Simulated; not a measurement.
# Te_O (+1) in a 54-atom cell of MgO (Fm-3m)

One charge state (+1) of a substitutional impurity in MgO (Fm-3m), run in a cell of 54 host atoms with 1 O taken out and 1 Te put in.

Method: plane-wave PAW DFT, r2SCAN; relaxation and single points of a defect supercell at fixed charge in a uniform background.

## Step 1: The starting structure

The cell holds 54 atoms: 27 Mg, 26 O and 1 Te. Cell: a = 8.925 Å, b = 8.925 Å, c = 8.925 Å, α = 60.0°, β = 60.0°, γ = 60.0°. It derives from MgO (space group Fm-3m). Nearest the centre at fractional (0.500, 0.500, 0.500): Te28 at 0.00 Å, Mg51 at 2.10 Å, Mg47 at 2.10 Å, Mg35 at 2.10 Å, Mg45 at 2.10 Å, Mg29 at 2.10 Å, Mg33 at 2.10 Å, O30 at 2.98 Å. The cell carries charge +1.

Known beforehand: the electronic dielectric constant, 3.24, and the static one, 10.37, from a response run on this crystal (DFPT, PBEsol) at that run's own cell.

The cell's shortest repeat is 8.9 Å.

The run is spin-polarised, with the moment locked to 1 μB.

## Step 2: Relaxing the atoms, r2SCAN

Random displacements of about 0.05 Å break the site symmetry at the start, so that the relaxation can reach a distorted minimum if there is one. Forces are taken at one point at (¼, ¼, ¼). The cell holds 1 electron fewer than the neutral one, with a uniform background that keeps it neutral on the whole. The electron count is odd, so at least one spin is unpaired; this run locks the moment at 1 μB.

File qp1_M1.relax/input.yaml:

```yaml
crystal:
  lattice:
    - [0.0, 6.31124291, 6.31124291]
    - [6.31124291, 0.0, 6.31124291]
    - [6.31124291, 6.31124291, 0.0]
  atoms:
    - { symbol: Mg, position: [0.0, 0.0, 0.0] }
    - { symbol: O, position: [0.16666667, 0.16666667, 0.16666667] }
    - { symbol: Mg, position: [0.0, 0.0, 0.33333333] }
    - { symbol: O, position: [0.16666667, 0.16666667, 0.5] }
    - { symbol: Mg, position: [0.0, 0.0, 0.66666667] }
    - { symbol: O, position: [0.16666667, 0.16666667, 0.83333333] }
    - { symbol: Mg, position: [0.0, 0.33333333, 0.0] }
    - { symbol: O, position: [0.16666667, 0.5, 0.16666667] }
    - { symbol: Mg, position: [0.0, 0.33333333, 0.33333333] }
    - { symbol: O, position: [0.16666667, 0.5, 0.5] }
    - { symbol: Mg, position: [0.0, 0.33333333, 0.66666667] }
    - { symbol: O, position: [0.16666667, 0.5, 0.83333333] }
    - { symbol: Mg, position: [0.0, 0.66666667, 0.0] }
    - { symbol: O, position: [0.16666667, 0.83333333, 0.16666667] }
    - { symbol: Mg, position: [0.0, 0.66666667, 0.33333333] }
    - { symbol: O, position: [0.16666667, 0.83333333, 0.5] }
    - { symbol: Mg, position: [0.0, 0.66666667, 0.66666667] }
    - { symbol: O, position: [0.16666667, 0.83333333, 0.83333333] }
    - { symbol: Mg, position: [0.33333333, 0.0, 0.0] }
    - { symbol: O, position: [0.5, 0.16666667, 0.16666667] }
    - { symbol: Mg, position: [0.33333333, 0.0, 0.33333333] }
    - { symbol: O, position: [0.5, 0.16666667, 0.5] }
    - { symbol: Mg, position: [0.33333333, 0.0, 0.66666667] }
    - { symbol: O, position: [0.5, 0.16666667, 0.83333333] }
    - { symbol: Mg, position: [0.33333333, 0.33333333, 0.0] }
    - { symbol: O, position: [0.5, 0.5, 0.16666667] }
    - { symbol: Mg, position: [0.33333333, 0.33333333, 0.33333333] }
    - { symbol: Te, position: [0.5, 0.5, 0.5] }
    - { symbol: Mg, position: [0.33333333, 0.33333333, 0.66666667] }
    - { symbol: O, position: [0.5, 0.5, 0.83333333] }
    - { symbol: Mg, position: [0.33333333, 0.66666667, 0.0] }
    - { symbol: O, position: [0.5, 0.83333333, 0.16666667] }
    - { symbol: Mg, position: [0.33333333, 0.66666667, 0.33333333] }
    - { symbol: O, position: [0.5, 0.83333333, 0.5] }
    - { symbol: Mg, position: [0.33333333, 0.66666667, 0.66666667] }
    - { symbol: O, position: [0.5, 0.83333333, 0.83333333] }
    - { symbol: Mg, position: [0.66666667, 0.0, 0.0] }
    - { symbol: O, position: [0.83333333, 0.16666667, 0.16666667] }
    - { symbol: Mg, position: [0.66666667, 0.0, 0.33333333] }
    - { symbol: O, position: [0.83333333, 0.16666667, 0.5] }
    - { symbol: Mg, position: [0.66666667, 0.0, 0.66666667] }
    - { symbol: O, position: [0.83333333, 0.16666667, 0.83333333] }
    - { symbol: Mg, position: [0.66666667, 0.33333333, 0.0] }
    - { symbol: O, position: [0.83333333, 0.5, 0.16666667] }
    - { symbol: Mg, position: [0.66666667, 0.33333333, 0.33333333] }
    - { symbol: O, position: [0.83333333, 0.5, 0.5] }
    - { symbol: Mg, position: [0.66666667, 0.33333333, 0.66666667] }
    - { symbol: O, position: [0.83333333, 0.5, 0.83333333] }
    - { symbol: Mg, position: [0.66666667, 0.66666667, 0.0] }
    - { symbol: O, position: [0.83333333, 0.83333333, 0.16666667] }
    - { symbol: Mg, position: [0.66666667, 0.66666667, 0.33333333] }
    - { symbol: O, position: [0.83333333, 0.83333333, 0.5] }
    - { symbol: Mg, position: [0.66666667, 0.66666667, 0.66666667] }
    - { symbol: O, position: [0.83333333, 0.83333333, 0.83333333] }
  host:
    repeats: [3, 3, 3]
    atoms:
      - { symbol: Mg, position: [0.0, 0.0, 0.0] }
      - { symbol: O, position: [0.5, 0.5, 0.5] }
total_charge: 1
basis:
  ecutwfc: 500
  xc_grid: 2
hamiltonian:
  xc: r2scan
  pseudopotentials: { kind: paw, paw: { folder: soft_1 } }
kpoints:
  mp_grid: { grid: [1, 1, 1], shift: [0.25, 0.25, 0.25] }
magnetization:
  spin_polarized: true
  initial_magnetization: 1
  spin_locking: { lock_magnetization: hard }
scf:
  occupations: { method: fixed }
  max_iter: 60
output:
  forces: true
  charged_corrections:
    epsilon: 3.24
    static_epsilon: 10.37
    defect_position: [0.5, 0.5, 0.5]
relax:
  f_tol: 0.02
  max_steps: 80
  random_displacement: { amplitude: 0.05, seed: 9764 }
checkpoint:
  write: "../qp1_M1.relax.run"
  compress: false
  write_wavefunctions: true
  write_every: 100000
```

Started as:

```bash
$ dft run input.yaml --threads 4 --pin off --max-ram 7536MiB --backend cpu --events-out ev --progress --plain --runs-dir out
```

Numbers of over 12 decimals in the logs are rounded to 6 here.

Output:

```text
[... repeated set-up lines and file paths are left out, and long positions are rounded to six places ...]
Warning: This run holds its total moment fixed (magnetization.spin_locking.lock_magnetization: hard) and mixes its density by anderson or broyden (scf.mixing.algorithm, typed or taken by auto). [...]
Engine: dft, aarch64-unknown-linux-gnu
Pseudopotentials: kind: paw
Pseudopotential: Mg, paw, valence charge 10, recommended cutoff 500 eV (meta_gga), soft_1/Mg.paw
Pseudopotential: O, paw, valence charge 6, recommended cutoff 500 eV (meta_gga), soft_1/O.paw
Pseudopotential: Te, paw, valence charge 16, recommended cutoff 500 eV (meta_gga), soft_1/Te.paw
Functional definition: r2SCAN
  parameter k0 = 0.174
  parameter k1 = 0.065
  parameter a1 = 4.9479
  exchange = r2scan_x(k0 = k0, k1 = k1, a1 = a1)
  correlation = r2scan_c
Crystal: 54 atoms, lattice volume = 502.776 Å³
Basis set: ecut = 500 eV, 12675 PW (Γ), exchange–correlation on 144×144×144 points (8 copies of the dense FFT grid, shifted against one another)
Bands: 275, of which v1, the nominal top of the filled ones, is band 221 counted from 1 (220 counted from 0)
Symmetry: 1 space group operations
k-points: 1
Non-local potential: Mg, projectors of the file, l = 0: 3, l = 1: 2, l = 2: 1
Non-local potential: O, projectors of the file, l = 0: 2, l = 1: 2, l = 2: 1
Non-local potential: Te, projectors of the file, l = 0: 2, l = 1: 2, l = 2: 2, l = 3: 1
PAW form: soft (Blöchl's): semilocal exchange-correlation on the pseudo side does not see the compensation charge
PAW frozen core: Mg, regenerated for the run's functional (the file was generated under x = pbe(κ = 0.804, μ = 0.219515), c = pbe(β = 0.066725))
PAW frozen core: O, regenerated for the run's functional (the file was generated under x = pbe(κ = 0.804, μ = 0.219515), c = pbe(β = 0.066725))
PAW frozen core: Te, regenerated for the run's functional (the file was generated under x = pbe(κ = 0.804, μ = 0.219515), c = pbe(β = 0.066725))
PAW one-centre angular grid: Mg, 302 points (default); XC on 224 Gauss nodes
PAW one-centre angular grid: O, 302 points (default); XC on 160 Gauss nodes
PAW one-centre angular grid: Te, 590 points (default); XC on 160 Gauss nodes
Initial density: superposition of atomic densities (chi_scale 0.1, normalization cell, long waves kept (reshape's long-wave potential 0.35 eV rms))
Starting moments: Σ|m| = 1 μB on 54 of 54 sites
Initial wavefunctions: pseudopotential atomic-orbital guess
Functional: x = r2scan, c = r2scan; τ floored in thin density (d = 2e-4 eV/Å³)
SCF iter   1: F=—  HF=-73859.954959 eV  |F-HF|=—  |Δ(HF+E_count)|=         —  Δρ=4.42e-2 (↑4.03e-2 ↓4.42e-2)  dr2=2.42e1  dr2_τ=4.21e-1  dr2_m=8.79e-2  M=1.000 μB ∫|m|=1.038 μB  β_m=1.20  ethr=3.10e-3  ⟨swp⟩=7.0  Hψ=1686  notcnv=0  defer=100
preconditioner: auto → Resta (q_TF=auto, 2.669 Å⁻¹)  ε∞=3.1  [insulator: Δε(μ)=0.043 eV  Ē_g=16.664 eV  n_scr=168 (ndim 8)  ℏωp=24.3 eV  f_vac=0.000  ε∞_Penn≈3.1]
spin=Collinear: Resta preconditioning applied to the charge; magnetization (m = ρ↑ − ρ↓) channel mixes plain (no charge-response kernel on spin).
SCF iter   2: F=—  HF=-73864.345380 eV  |F-HF|=—  |Δ(HF+E_count)|=    4.39e0  Δρ=2.96e-2 (↑2.96e-2 ↓2.89e-2)  dr2=1.23e1  dr2_τ=8.41e-2  dr2_m=1.24e-2  M=1.000 μB ∫|m|=1.169 μB  β_m=1.20  ethr=3.10e-3  ⟨swp⟩=3.5  Hψ=1042  notcnv=0  defer=104  κ⁻¹=1.0e0(r=1)
SCF iter   3: F=—  HF=-73867.847291 eV  |F-HF|=—  |Δ(HF+E_count)|=    3.50e0  Δρ=1.36e-2 (↑9.33e-3 ↓1.36e-2)  dr2=1.87e0  dr2_τ=2.85e-2  dr2_m=1.20e-1  M=1.000 μB ∫|m|=1.272 μB  β_m=1.20  ethr=2.80e-3  ⟨swp⟩=3.0  Hψ=999  notcnv=0  defer=104  κ⁻¹=8.3e-2(r=2)
SCF iter   4: F=—  HF=-73868.588514 eV  |F-HF|=—  |Δ(HF+E_count)|=   7.41e-1  Δρ=6.75e-3 (↑6.75e-3 ↓6.29e-3)  dr2=7.12e-1  dr2_τ=9.87e-3  dr2_m=3.15e-3  M=1.000 μB ∫|m|=1.235 μB  β_m=1.20  ethr=4.24e-4  ⟨swp⟩=2.0  Hψ=783  notcnv=0  defer=104  κ⁻¹=4.6e-2(r=3)
SCF iter   5: F=—  HF=-73868.933409 eV  |F-HF|=—  |Δ(HF+E_count)|=   3.45e-1  Δρ=3.67e-3 (↑3.57e-3 ↓3.67e-3)  dr2=1.79e-1  dr2_τ=2.81e-3  dr2_m=1.44e-3  M=1.000 μB ∫|m|=1.195 μB  β_m=1.20  ethr=1.61e-4  ⟨swp⟩=2.5  Hψ=627  notcnv=0  defer=105  κ⁻¹=9.8e-3(r=4)
SCF iter   6: F=—  HF=-73869.022653 eV  |F-HF|=—  |Δ(HF+E_count)|=   8.92e-2  Δρ=1.82e-3 (↑1.61e-3 ↓1.82e-3)  dr2=3.22e-2  dr2_τ=5.99e-4  dr2_m=6.21e-4  M=1.000 μB ∫|m|=1.178 μB  β_m=1.20  ethr=4.06e-5  ⟨swp⟩=3.5  Hψ=654  notcnv=0  defer=105  κ⁻¹=2.2e-3(r=5)
SCF iter   7: F=—  HF=-73869.035293 eV  |F-HF|=—  |Δ(HF+E_count)|=   1.26e-2  Δρ=7.78e-4 (↑7.78e-4 ↓7.24e-4)  dr2=6.31e-3  dr2_τ=1.03e-4  dr2_m=1.81e-4  M=1.000 μB ∫|m|=1.173 μB  β_m=1.20  ethr=7.31e-6  ⟨swp⟩=2.5  Hψ=784  notcnv=0  defer=105  κ⁻¹=4.5e-4(r=6)
SCF iter   8: F=—  HF=-73869.039327 eV  |F-HF|=—  |Δ(HF+E_count)|=   4.03e-3  Δρ=9.69e-4 (↑3.88e-4 ↓9.69e-4)  dr2=7.19e-3  dr2_τ=1.00e-4  dr2_m=8.75e-4  M=1.000 μB ∫|m|=1.170 μB  β_m=1.20  ethr=1.43e-6  ⟨swp⟩=2.0  Hψ=685  notcnv=0  defer=105  κ⁻¹=1.7e-4(r=7)
SCF iter   9: F=—  HF=-73869.039563 eV  |F-HF|=—  |Δ(HF+E_count)|=   2.36e-4  Δρ=9.09e-4 (↑3.81e-4 ↓9.09e-4)  dr2=7.09e-3  dr2_τ=8.01e-5  dr2_m=6.76e-4  M=1.000 μB ∫|m|=1.170 μB  β_m=1.20  ethr=1.43e-6  ⟨swp⟩=2.0  Hψ=460  notcnv=0  defer=105  κ⁻¹=3.9e-6(r=8)
SCF iter  10: F=—  HF=-73869.039693 eV  |F-HF|=—  |Δ(HF+E_count)|=   1.30e-4  Δρ=3.57e-4 (↑3.45e-4 ↓3.57e-4)  dr2=1.42e-3  dr2_τ=2.27e-5  dr2_m=1.60e-5  M=1.000 μB ∫|m|=1.170 μB  β_m=1.20  ethr=1.43e-6  ⟨swp⟩=2.5  Hψ=735  notcnv=0  defer=105  κ⁻¹=3.4e-6(r=8)
SCF iter  11: F=—  HF=-73869.040883 eV  |F-HF|=—  |Δ(HF+E_count)|=   1.19e-3  Δρ=1.80e-4 (↑1.70e-4 ↓1.80e-4)  dr2=3.79e-4  dr2_τ=6.77e-6  dr2_m=1.12e-5  M=1.000 μB ∫|m|=1.170 μB  β_m=1.20  ethr=3.22e-7  ⟨swp⟩=2.0  Hψ=684  notcnv=0  defer=105  κ⁻¹=3.9e-5(r=8)
SCF iter  12: F=—  HF=-73869.041194 eV  |F-HF|=—  |Δ(HF+E_count)|=   3.11e-4  Δρ=9.25e-5 (↑8.62e-5 ↓9.25e-5)  dr2=9.20e-5  dr2_τ=1.83e-6  dr2_m=1.62e-6  M=1.000 μB ∫|m|=1.171 μB  β_m=1.20  ethr=8.58e-8  ⟨swp⟩=2.5  Hψ=648  notcnv=0  defer=105  κ⁻¹=8.9e-5(r=8)
SCF iter  13: F=—  HF=-73869.041290 eV  |F-HF|=—  |Δ(HF+E_count)|=   9.59e-5  Δρ=6.25e-5 (↑4.09e-5 ↓6.25e-5)  dr2=3.58e-5  dr2_τ=5.35e-7  dr2_m=2.57e-6  M=1.000 μB ∫|m|=1.171 μB  β_m=1.20  ethr=2.09e-8  ⟨swp⟩=3.0  Hψ=680  notcnv=0  defer=105  κ⁻¹=1.4e-4(r=8)
SCF iter  14: F=—  HF=-73869.041302 eV  |F-HF|=—  |Δ(HF+E_count)|=   1.20e-5  Δρ=2.15e-5 (↑2.03e-5 ↓2.15e-5)  dr2=4.24e-6  dr2_τ=9.13e-8  dr2_m=2.17e-7  M=1.000 μB ∫|m|=1.171 μB  β_m=1.20  ethr=2.27e-9  ⟨swp⟩=3.0  Hψ=1625  notcnv=0  κ⁻¹=1.6e-4(r=8)
[...]
SCF iter   4: F=—  HF=-73879.242075 eV  |F-HF|=—  |Δ(HF+E_count)|=   6.07e-4  Δρ=2.27e-5 (↑2.12e-5 ↓2.27e-5)  dr2=5.07e-6  dr2_τ=8.87e-8  dr2_m=3.12e-7  M=1.000 μB ∫|m|=1.195 μB  β_m=1.20  ethr=1.62e-8  ⟨swp⟩=2.0  Hψ=878  notcnv=0  defer=97  κ⁻¹=2.6e-3(r=3)
SCF iter   5: F=—  HF=-73879.242079 eV  |F-HF|=—  |Δ(HF+E_count)|=   3.40e-6  Δρ=1.70e-5 (↑1.14e-5 ↓1.70e-5)  dr2=2.62e-6  dr2_τ=2.90e-8  dr2_m=1.94e-7  M=1.000 μB ∫|m|=1.195 μB  β_m=1.20  ethr=1.15e-9  ⟨swp⟩=3.0  Hψ=774  notcnv=0  defer=97  κ⁻¹=5.4e-4(r=4)
SCF iter   6: F=—  HF=-73879.242079 eV  |F-HF|=—  |Δ(HF+E_count)|=   5.74e-7  Δρ=1.46e-5 (↑8.66e-6 ↓1.46e-5)  dr2=2.22e-6  dr2_τ=1.70e-8  dr2_m=9.30e-8  M=1.000 μB ∫|m|=1.195 μB  β_m=1.20  ethr=5.94e-10  ⟨swp⟩=2.5  Hψ=664  notcnv=0  defer=97  κ⁻¹=8.1e-5(r=5)
SCF iter   7: F=—  HF=-73879.242080 eV  |F-HF|=—  |Δ(HF+E_count)|=   3.77e-7  Δρ=6.68e-6 (↑6.68e-6 ↓6.66e-6)  dr2=6.88e-7  dr2_τ=6.10e-9  dr2_m=5.72e-9  M=1.000 μB ∫|m|=1.195 μB  β_m=1.20  ethr=5.03e-10  ⟨swp⟩=2.5  Hψ=762  notcnv=0  defer=97  κ⁻¹=3.4e-5(r=6)
SCF iter   8: F=—  HF=-73879.242080 eV  |F-HF|=—  |Δ(HF+E_count)|=   1.91e-7  Δρ=3.57e-6 (↑2.47e-6 ↓3.57e-6)  dr2=9.10e-8  dr2_τ=1.75e-9  dr2_m=8.04e-9  M=1.000 μB ∫|m|=1.195 μB  β_m=1.20  ethr=2.27e-11  ⟨swp⟩=3.0  Hψ=1790  notcnv=0  κ⁻¹=1.3e-5(r=7)
SCF iter   9: F=—  HF=-73879.242080 eV  |F-HF|=—  |Δ(HF+E_count)|=   4.35e-8  Δρ=2.27e-6 (↑1.75e-6 ↓2.27e-6)  dr2=4.79e-8  dr2_τ=7.21e-10  dr2_m=2.23e-9  M=1.000 μB ∫|m|=1.195 μB  β_m=1.20  ethr=2.06e-11  ⟨swp⟩=4.0  Hψ=1416  notcnv=0  κ⁻¹=4.5e-6(r=8)
SCF iter  10: F=-73879.242080 eV  HF=-73879.242080 eV  |F-HF|=1.95e-9  |Δ(HF+E_count)|=   1.99e-8  Δρ=5.09e-7 (↑5.09e-7 ↓4.55e-7)  dr2=2.94e-9  dr2_τ=5.54e-11  dr2_m=2.05e-10  M=1.000 μB ∫|m|=1.195 μB  ethr=1.09e-11  ⟨swp⟩=4.0  Hψ=1445  notcnv=0
SCF 7 converged in 10 iterations: F = -73879.242080 eV  dr2 = 2.94e-9
relax step   7: F+E_penalty+E_count = -73879.24208011 eV  Δ(F+E_penalty+E_count) = -1.406e-3 eV  max|allowed force component| = 1.580e-2 eV/Å  Δτ_max = 0.0051 Å  (10 SCF iters, accepted)
NSCF: frozen V_eff on 1 k-points
the band table was solved once a step of the walk had ended and its energy, with any forces and stress, was formed, with the checks that follow a solve (2307 applications of the Hamiltonian). They found nothing against the state; [...]
iter 1 solved again at ethr=1.00e-12 eV; its pass at ethr=3.10e-3 eV (dr2=2.94e-9 eV) is discarded
SCF iter   1: F=—  HF=-73879.242080 eV  |F-HF|=—  |Δ(HF+E_count)|=         —  Δρ=5.08e-7 (↑5.08e-7 ↓4.54e-7)  dr2=2.93e-9  dr2_τ=5.51e-11  dr2_m=2.05e-10  M=1.000 μB ∫|m|=1.195 μB  β_m=1.20  ethr=1.00e-12  ⟨swp⟩=2.0  Hψ=1745  notcnv=0
SCF iter   2: F=-73879.242080 eV  HF=-73879.242080 eV  |F-HF|=1.08e-9  |Δ(HF+E_count)|=   1.75e-9  Δρ=3.31e-7 (↑3.10e-7 ↓3.31e-7)  dr2=1.41e-9  dr2_τ=2.45e-11  dr2_m=4.90e-11  M=1.000 μB ∫|m|=1.195 μB  ethr=1.00e-12  ⟨swp⟩=3.0  Hψ=1064  notcnv=0
SCF 8 converged in 2 iterations: F = -73879.242080 eV  dr2 = 1.41e-9
NSCF: frozen V_eff on 1 k-points
the band table was solved once a step of the walk had ended and its energy, with any forces and stress, was formed, with the checks that follow a solve (1630 applications of the Hamiltonian). They found nothing against the state; [...]
SCF converged after 2 iterations
Stability not checked: this state was not tested for a lower state beside it, because the mixer in use, unlike msr1, does not test its closes by its own steps (another_mixer; see scf.mixing.algorithm and scf.lower_state_search)
Magnetization: 1.0000 μB (221.0000 up, 220.0000 down)
Absolute magnetization: 1.1835 μB (∫|ρ↑−ρ↓|, with the PAW one-centre terms)
Spin contamination: 0.0043 ħ² per cell (⟨S²⟩ above its minimum at these occupations)
Per-site moments (μB) at R_I (Å): [(-1.4740377304006926e-5, 0.835368), (-0.00067466, 0.862125), (-1.382234586975142e-5, 0.842861), [... 51 left out ...]
Free energy (F): -73879.242080 eV
Harris-Foulkes:  -73879.242080 eV  (|F-HF|=1.08e-9)
Internal energy: -73879.242080 eV  (E = F + TS)
E sigma→0 (E₀):  -73879.242080 eV
Fermi energy:    9.819804 (↑ 9.659249, ↓ 9.819804) eV
--- Per-component energies (eV) ---
  E_band       = -8415.431913
  E_kinetic    = 6626.015600
  E_local      = -46212.126205  (includes V_loc(G=0)·N_el)
  E_nonlocal   = 6680.941644
  E_hartree    = 15619.120434
  E_xc         = -2708.463032
  E_vxc        = -3845.681285  (∫ρ·V_xc dr)
  E_paw        = -17200.215825  (= ΣΔE_a)
  E_vpaw       = -3146.798256  (= ΣTr[D̂ρ^β])
  E_aug_tail   = 0.007149  (compensation charges beyond the density's cutoff)
  E_vtau       = 243.968499  (kinetic-family band-sum trace: ∫τ·v_τ [+ j·A + Jᵃ·Aᵃ] dr)
  E_ewald      = -36683.268633
  E_core_change = -1.253214  (= ΣΔE_core)
  E_smearing   = -0.000000  (= −TS)
  E_closure    = 0.000000  (closes the sum)
  E_deformation_potential = 19.051032  (in the stress; not in F)
  Σ components = -73879.242080   (vs F -73879.242080, Δ=0.00e0)
--- Forces (eV/Å), atoms counted from 1 ---
  atom   1  Mg    -0.00142396     0.00409869     0.00206430
  atom   2  O     -0.00105884    -0.00026274     0.00125469
  [... 9 atoms left out ...]
  atom  12  O     -0.00083127    -0.00035459     0.00475994
  [... 15 atoms left out ...]
  atom  28  Te    -0.00194572     0.00004961    -0.00388308
  atom  29  Mg     0.00131113     0.00542664    -0.00481299
  atom  30  O     -0.00066622     0.00086224     0.00881113
  [... 1 atom left out ...]
  atom  32  O      0.00626850    -0.00138841    -0.00902762
  atom  33  Mg     0.00606722    -0.00183370     0.01235846
  [... 1 atom left out ...]
  atom  35  Mg    -0.00222921    -0.00814524    -0.00376671
  [... 9 atoms left out ...]
  atom  45  Mg     0.00071251    -0.00290113    -0.00277644
  [... 1 atom left out ...]
  atom  47  Mg    -0.00434296     0.00019475     0.00571579
  [... 3 atoms left out ...]
  atom  51  Mg    -0.00386345     0.00018552     0.00388332
  [... 3 atoms left out ...]
  max |Σ_I F_I| component: 1.38e-2 eV/Å
--- Charged-cell corrections in eV (Makov–Payne, q = +1.000 e, ε = 10.370) ---
  F (periodic)     = -73879.242080  (uncorrected; the corrections below are reported, never added to it)
  E_corr1          = +0.252188  (monopole, q²α_M/2εL)
  F Makov-Payne    = -73878.989892  (F + E_corr1; no measured alignment; for a localised charge, not one spread in a band: unchecked)
  no potential alignment in this run, which stands beside a crystal: run the host's input off dft write-host-input, and read the two finished runs by dft place-levels (neither reads a slab, a wire or a sheet, whose cell leaves a vacuum)
--- Band table (eV) ---
  k-point 0 ↑: bands = ["-66.8825", "-66.8817", "-66.7709", "-66.7706", [... 267 left out ...] "21.8361", "21.8892", "21.9720", "22.0129"]
  k-point 0 ↓: bands = ["-66.8788", "-66.8780", "-66.7702", "-66.7699", [... 267 left out ...] "21.8543", "21.8957", "21.9843", "22.0306"]
--- Relaxed structure (7 steps of the walk, 7 accepted, 0 SCFs on fresh bases) ---
  F+E_penalty+E_count = -73879.24208011 eV   max|allowed force component| = 1.580e-2 eV/Å
  atoms:
    - { symbol: Mg, position: [0.000414, -0.000280, -1.4295668953928219e-5] }
    - { symbol: O, position: [0.167451, 0.166598, 0.164305] }
    [... 9 atoms left out ...]
    - { symbol: O, position: [0.164245, 0.499475, 0.835323] }
    [... 15 atoms left out ...]
    - { symbol: Te, position: [0.500446, 0.499774, 0.499936] }
    - { symbol: Mg, position: [0.309094, 0.308614, 0.683925] }
    - { symbol: O, position: [0.500997, 0.500253, 0.837283] }
    [... 1 atom left out ...]
    - { symbol: O, position: [0.500733, 0.835758, 0.164737] }
    - { symbol: Mg, position: [0.304237, 0.688226, 0.315135] }
    [... 1 atom left out ...]
    - { symbol: Mg, position: [0.311627, 0.695583, 0.685157] }
    [... 9 atoms left out ...]
    - { symbol: Mg, position: [0.689479, 0.303668, 0.315002] }
    [... 1 atom left out ...]
    - { symbol: Mg, position: [0.696298, 0.310748, 0.685170] }
    [... 3 atoms left out ...]
    - { symbol: Mg, position: [0.691673, 0.690951, 0.315997] }
    [... 3 atoms left out ...]
```

The job ended after 4.8 min (4 threads of Arm Neoverse V1, shared host; peak memory 2.5 GiB).

(Part 1 of 2 ends here.)

[Logs are printed without paths, hosts, clocks, repeated set-up lines and the standing remarks that a program may print on its own settings, such as how far it seeks lower states.]

[Hosts, paths, dates, database ids (printed as entryN), source tags and the programs' standing remarks are cut or masked in the printed files.]

[A defect's name tells the site on which it was built; relaxed atoms can leave that site.]

[For some hosts the program warned that the k-mesh of the response run may be too coarse for force constants and the static dielectric constant; such warnings are not shown here.]
